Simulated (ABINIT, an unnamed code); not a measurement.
**K2PdC2 (P-3m1): G0W0 with ABINIT, start to end**

How does a plane-wave GW calculation on K2PdC2 (P-3m1) run from the first input to the gap?

Method: PBEsol and many-body steps on it, plane waves, in ABINIT 10.8.3.

In doubt: a PseudoDojo file used here is known to give poor structures and forces, which bears on pressures, cells, forces and phonons.

## Step 1: Starting point

Symmetry: P-3m1, No. 164, trigonal system. Conventional cell: a = 5.118 Å, b = 5.118 Å, c = 5.258 Å, α = 90.00°, β = 90.00°, γ = 120.00°. Nearest to K lie 6 C at 3.00 to 3.45 Å and 3 Pd at 3.30 Å. Nearest to Pd lie 4 C at 2.00 to 3.26 Å and 6 K at 3.30 Å. Nearest to C lie 1 C at 1.26 Å and 2 Pd at 2.00 to 3.26 Å and 6 K at 3.00 to 3.45 Å. Farther neighbours are not listed.

The cell and positions are those that the Materials Project relaxed with its own functionals (PBE, PBE+U or r2SCAN), kept fixed.

## Step 2: Ground state

This step: ABINIT 10.8.3; DFT, PBEsol, plane waves, norm-conserving pseudopotentials.

The ground-state density comes first.

File run.abi:

```
acell 3*1.0 Angstrom
rprim 
  5.118184061448 -0.000000000011 0.000000000000
  -2.559092030714 4.432477418464 0.000000000000
  0.000000000000 0.000000000000 5.258137180000
ntypat 3
znucl 19 46 6
natom 5
typat 1 1 2 3 3
xred 
  0.666666666667 0.333333333333 0.720198210000
  0.333333333333 0.666666666667 0.279801790000
  0.000000000000 0.000000000000 0.000000000000
  0.000000000000 0.000000000000 0.620196780000
  0.000000000000 0.000000000000 0.379803220000
pp_dirpath "pseudos"
pseudos "K.upf, Pd.upf, C.upf"
ecut 37
ngkpt 6 6 4
nshiftk 1
shiftk 0 0 0
kptopt 1
chksymbreak 0
nband 28
occopt 1
tolvrs 1e-10
nstep 60
prtwf 0
optforces 0
optstress 0
indata_prefix "in"
outdata_prefix "out"
tmpdata_prefix "tmp"
```

Started as:

```sh
$ OMP_NUM_THREADS=1 mpirun -n 4 abinit run.abi > log
```

Numbers of over 12 decimals in the logs are rounded to 6 here.

Output:

```text
.Version 10.8.3 of ABINIT. v10.8.2 released Aug 2026.

 Symmetries : space group P-3 m 1 (#164); Bravais hP (primitive hexag.)
================================================================================
 Values of the parameters that define the memory need of the present run
     intxc =       0    ionmov =       0      iscf =       7    lmnmax =       6
     lnmax =       6     mgfft =      60  mpssoang =       3    mqgrid =    3001
     natom =       5  nloc_mem =       1    nspden =       1   nspinor =       1
    nsppol =       1      nsym =      12    n1xccc =    2501    ntypat =       3
    occopt =       1   xclevel =       2
-    mband =          28        mffmem =           1         mkmem =           6
       mpw =        8680          nfft =      174960          nkpt =          24
================================================================================
  Rough estimation (10% accuracy) of disk space for files :
================================================================================

--------------------------------------------------------------------------------
------------- Echo of variables that govern the present computation ------------
--------------------------------------------------------------------------------
 -outvars: echo values of preprocessed input variables --------
            acell      1.8897261259E+00  1.8897261259E+00  1.8897261259E+00 Bohr

      chksymbreak           0
             ecut      3.70000000E+01 Hartree
-          fftalg         312

              ixc     -116133
              kpt      0.00000000E+00  0.00000000E+00  0.00000000E+00
                       1.66666667E-01  0.00000000E+00  0.00000000E+00
                       3.33333333E-01  0.00000000E+00  0.00000000E+00
                       5.00000000E-01  0.00000000E+00  0.00000000E+00
                       1.66666667E-01  1.66666667E-01  0.00000000E+00
                       3.33333333E-01  1.66666667E-01  0.00000000E+00
                       3.33333333E-01  3.33333333E-01  0.00000000E+00
                       0.00000000E+00  0.00000000E+00  2.50000000E-01
                       1.66666667E-01  0.00000000E+00  2.50000000E-01
   [... 13 further rows ...]
                       3.33333333E-01  1.66666667E-01  5.00000000E-01
                       3.33333333E-01  3.33333333E-01  5.00000000E-01
         kptrlatt        6    0    0      0    6    0      0    0    4
          kptrlen      3.97457568E+01
P           mkmem           6
            natom           5
            nband          28
            ngfft          54      54      60
             nkpt          24
            nstep          60
             nsym          12
           ntypat           3
              occ      2.000000  2.000000  2.000000  2.000000  2.000000  2.000000
                       2.000000  2.000000  2.000000  2.000000  2.000000  2.000000
                       2.000000  2.000000  2.000000  2.000000  2.000000  2.000000
                       2.000000  2.000000  2.000000  2.000000  0.000000  0.000000
                       0.000000  0.000000  0.000000  0.000000
        optforces           0
        optstress           0
            prtwf           0
            rprim      5.1181840614E+00 -1.1000000000E-11  0.0000000000E+00
[...]
spgroup         164

           tolvrs      1.00000000E-10

             xred      6.6666666667E-01  3.3333333333E-01  7.2019821000E-01
[...]
znucl       19.00000   46.00000    6.00000

================================================================================

 chkinp: Checking input parameters for consistency.

================================================================================
== DATASET  1 ==================================================================
-   mpi_nproc: 4, omp_nthreads: 1 (-1 if OMP is not activated)

--- !DatasetInfo
iteration_state: {dtset: 1, }
dimensions: {natom: 5, nkpt: 24, mband: 28, nsppol: 1, nspinor: 1, nspden: 1, mpw: 8680, }
cutoff_energies: {ecut:  37.0, pawecutdg:  -1.0, }
electrons: {nelect:   4.40000000E+01, charge:   0.00000000E+00, occopt:   1.00000000E+00, tsmear:   1.00000000E-02, }

 Real(R)+Recip(G) space primitive vectors, cartesian coordinates (Bohr,Bohr^-1):
 R(1)=  9.6719661  0.0000000  0.0000000  G(1)=  0.1033916  0.0596932  0.0000000
 R(2)= -4.8359831  8.3761684  0.0000000  G(2)=  0.0000000  0.1193863  0.0000000
 R(3)=  0.0000000  0.0000000  9.9364392  G(3)=  0.0000000  0.0000000  0.1006397
 Unit cell volume ucvol=  8.0499085E+02 bohr^3
 Angles (23,13,12)=  9.00000000E+01  9.00000000E+01  1.20000000E+02 degrees

 getcut: wavevector=  0.0000  0.0000  0.0000  ngfft=  54  54  60
         ecut(hartree)=     37.000   => boxcut(ratio)=   2.03945

--- Pseudopotential description ------------------------------------------------
- K Generated using ONCVPSP code by D. R. Hamann
- 19.00000   9.00000  180301                  znucl, zion, pspdat
12 -116133 2 -1 2250                          pspcod,pspxc,lmax,lloc,mmax
     nproj     2     2     2
  pspatm : epsatm=    8.32504554
         --- l  ekb(1:nproj) -->
[...]
pspatm: atomic psp has been read  and splines computed

- Pd Generated using ONCVPSP code by D. R. Hamann
- 46.00000  18.00000  180301                  znucl, zion, pspdat
12 -116133 2 -1 1238                          pspcod,pspxc,lmax,lloc,mmax
     nproj     2     2     2
  pspatm : epsatm=   26.17260746
         --- l  ekb(1:nproj) -->
[...]
pspatm: atomic psp has been read  and splines computed

- C Generated using ONCVPSP code by D. R. Hamann
-  6.00000   4.00000  180301                  znucl, zion, pspdat
12 -116133 1 -1 1248                          pspcod,pspxc,lmax,lloc,mmax
     nproj     2     2     0
  pspatm : epsatm=    4.34909242
         --- l  ekb(1:nproj) -->
[...]
pspatm: atomic psp has been read  and splines computed

   2.26691887E+03                                ecore*ucvol(ha*bohr**3)
--------------------------------------------------------------------------------

_setup2: Arith. and geom. avg. npw (full set) are    8653.882    8653.868

================================================================================

--- !BeginCycle
iteration_state: {dtset: 1, }
solver: {iscf: 7, nstep: 60, nline: 4, wfoptalg: 0, }
tolerances: {tolvrs: 1.00E-10, }

     iter   Etot(hartree)      deltaE(h)  residm     vres2
 ETOT  1  -203.15143185728    -2.032E+02 1.031E-01 2.298E+04
 ETOT  2  -201.76834834356     1.383E+00 3.637E-02 3.970E+04
 ETOT  3  -206.37758779697    -4.609E+00 3.086E-02 3.832E+03
 ETOT  4  -206.53323400950    -1.556E-01 1.088E-02 2.700E+03
 ETOT  5  -206.70515353311    -1.719E-01 1.751E-03 1.173E+03
 ETOT  6  -206.83603591194    -1.309E-01 2.372E-03 1.437E+02
 ETOT  7  -206.82907097008     6.965E-03 1.492E-03 1.881E+02
 ETOT  8  -206.85339152786    -2.432E-02 7.399E-04 2.924E-01
 ETOT  9  -206.85338712135     4.407E-06 2.342E-03 4.653E-01
 ETOT 10  -206.85338193980     5.182E-06 3.693E-04 3.237E-01
[...]
ETOT 15  -206.85342832852    -1.174E-09 2.333E-04 2.819E-07
 ETOT 16  -206.85342832859    -6.972E-11 5.643E-05 7.591E-09
 ETOT 17  -206.85342832856     3.334E-11 1.048E-04 1.410E-09
 ETOT 18  -206.85342832858    -1.697E-11 3.382E-05 3.274E-10
 ETOT 19  -206.85342832858    -7.276E-12 7.852E-05 1.602E-11

 At SCF step   19       vres2   =  1.60E-11 < tolvrs=  1.00E-10 =>converged.

--- !ResultsGS
iteration_state: {dtset: 1, }
comment   : Summary of ground state results
lattice_vectors:
- [  9.6719661,  -0.0000000,   0.0000000, ]
- [ -4.8359831,   8.3761684,   0.0000000, ]
- [  0.0000000,   0.0000000,   9.9364392, ]
lattice_lengths: [   9.67197,    9.67197,    9.93644, ]
lattice_angles: [ 90.000,  90.000, 120.000, ] # degrees, (23, 13, 12)
lattice_volume:   8.0499085E+02
convergence: {deltae: -7.276E-12, res2:  1.602E-11, residm:  7.852E-05, diffor:  0.000E+00, }
etotal    :  -2.06853428E+02
entropy   :   0.00000000E+00
fermie    :   1.18459066E-01
cartesian_stress_tensor: null
pressure_GPa: null
xred      :
- [  6.6667E-01,   3.3333E-01,   7.2020E-01,  K]
- [  3.3333E-01,   6.6667E-01,   2.7980E-01,  K]
- [  0.0000E+00,   0.0000E+00,   0.0000E+00, Pd]
- [  0.0000E+00,   0.0000E+00,   6.2020E-01,  C]
- [  0.0000E+00,   0.0000E+00,   3.7980E-01,  C]
cartesian_forces: null
force_length_stats: {min: null, max: null, mean: null, }

 Integrated electronic density in atomic spheres:
 ------------------------------------------------
 Atom  Sphere_radius  Integrated_density
[...]
================================================================================

 ----iterations are completed or convergence reached----

 Mean square residual over all n,k,spin=   36.554E-08; max=  78.524E-06
 reduced coordinates (array xred) for    5 atoms
       0.666666666667      0.333333333333      0.720198210000
       0.333333333333      0.666666666667      0.279801790000
       0.000000000000      0.000000000000      0.000000000000
       0.000000000000      0.000000000000      0.620196780000
       0.000000000000      0.000000000000      0.379803220000
 rms dE/dt=  0.0000E+00; max dE/dt=  0.0000E+00; dE/dt below (all hartree)
    1       0.000000000000      0.000000000000      0.000000000000
    2       0.000000000000      0.000000000000      0.000000000000
    3       0.000000000000      0.000000000000      0.000000000000
    4       0.000000000000      0.000000000000      0.000000000000
    5       0.000000000000      0.000000000000      0.000000000000

 cartesian coordinates (angstrom) at end:
    1      2.559092     1.477492     3.786901
    2      6.67e-12     2.954985     1.471236
    3      0.000000     0.000000     0.000000
    4      0.000000     0.000000     3.261080
    5      0.000000     0.000000     1.997057
 length scales=  1.889726125908  1.889726125908  1.889726125908 bohr
              =  1.000000000000  1.000000000000  1.000000000000 angstroms
 prteigrs : about to open file out_EIG
 Fermi (or HOMO) energy (hartree) =   0.11846   Average Vxc (hartree)=  -0.31191
 Eigenvalues (hartree) for nkpt=  24  k points:
 kpt#   1, nband= 28, wtk=  0.00694, kpt=  0.0000  0.0000  0.0000 (reduced coord)
  -2.93238   -1.68596   -1.66938   -1.66938   -0.97640   -0.97469   -0.38170   -0.37384
  -0.37384   -0.37029   -0.36918   -0.36918   -0.35860   -0.06924   -0.05289    0.02981
   0.02981    0.04856    0.04856    0.06283    0.07674    0.07674    0.26958    0.28207
   0.31229    0.31229    0.32857    0.32857
 prteigrs : prtvol=0 or 1, do not print more k-points.

--- !EnergyTerms
iteration_state     : {dtset: 1, }
comment             : Components of total free energy in Hartree
kinetic             :  7.39701726712744E+01
hartree             :  7.03112551687208E+01
xc                  : -3.73072986091102E+01
Ewald energy        : -1.11463518727540E+02
psp_core            :  2.81608027908364E+00
local_psp           : -2.14410322222391E+02
non_local_psp       :  9.23020311137824E+00
total_energy        : -2.06853428328584E+02
total_energy_eV     : -5.62876853455444E+03
band_energy         : -2.43653204334897E+01

== END DATASET(S) ==============================================================
================================================================================

 -outvars: echo values of variables after computation  --------
           etotal     -2.0685342833E+02
            nband          28
             nkpt          24
          spgroup         164
 [... the other variables as echoed above ...]

 Calculation completed.
```

The job ended after 3.4 min (4 MPI ranks of Intel Xeon Platinum 8223CL at 3.00GHz (Skylake/Cascade Lake), shared host; peak memory 0.54 GiB).

This step gave:

```yaml
total_energy: -5628.7685 eV
gap: 1.364 eV
k_of_the_valence_top: 0, 0, 0.5
k_of_the_conduction_bottom: 0.5, 0, 0.5
least_direct_gap: 1.390 eV
```

The gap is indirect, with the least direct gap 0.03 eV higher.

(Continued in part 2 of 3.)

[Paths, hosts, dates, memory and timing lines, banners, echoed tables and standing remarks are left out of the program output.]

[Logs are printed without paths, hosts, clocks, repeated set-up lines and the standing remarks that a program may print on its own settings, such as how far it seeks lower states.]

[Runs of the session that timed out or met a known fault of the program may be left out.]

[Hosts, paths, dates, database ids (printed as entryN), source tags and the programs' standing remarks are cut or masked in the printed files.]

[G0W0 gaps are taken among the corrected bands and points alone; a level outside them can change the order at an edge.]

[Where the unnamed code stands beside ABINIT at settings called matched, ABINIT's density can come from a denser mesh and the files from another edition; pairs whose starting gaps differed by over 0.03 eV were left out, so agreement reads better than it is.]
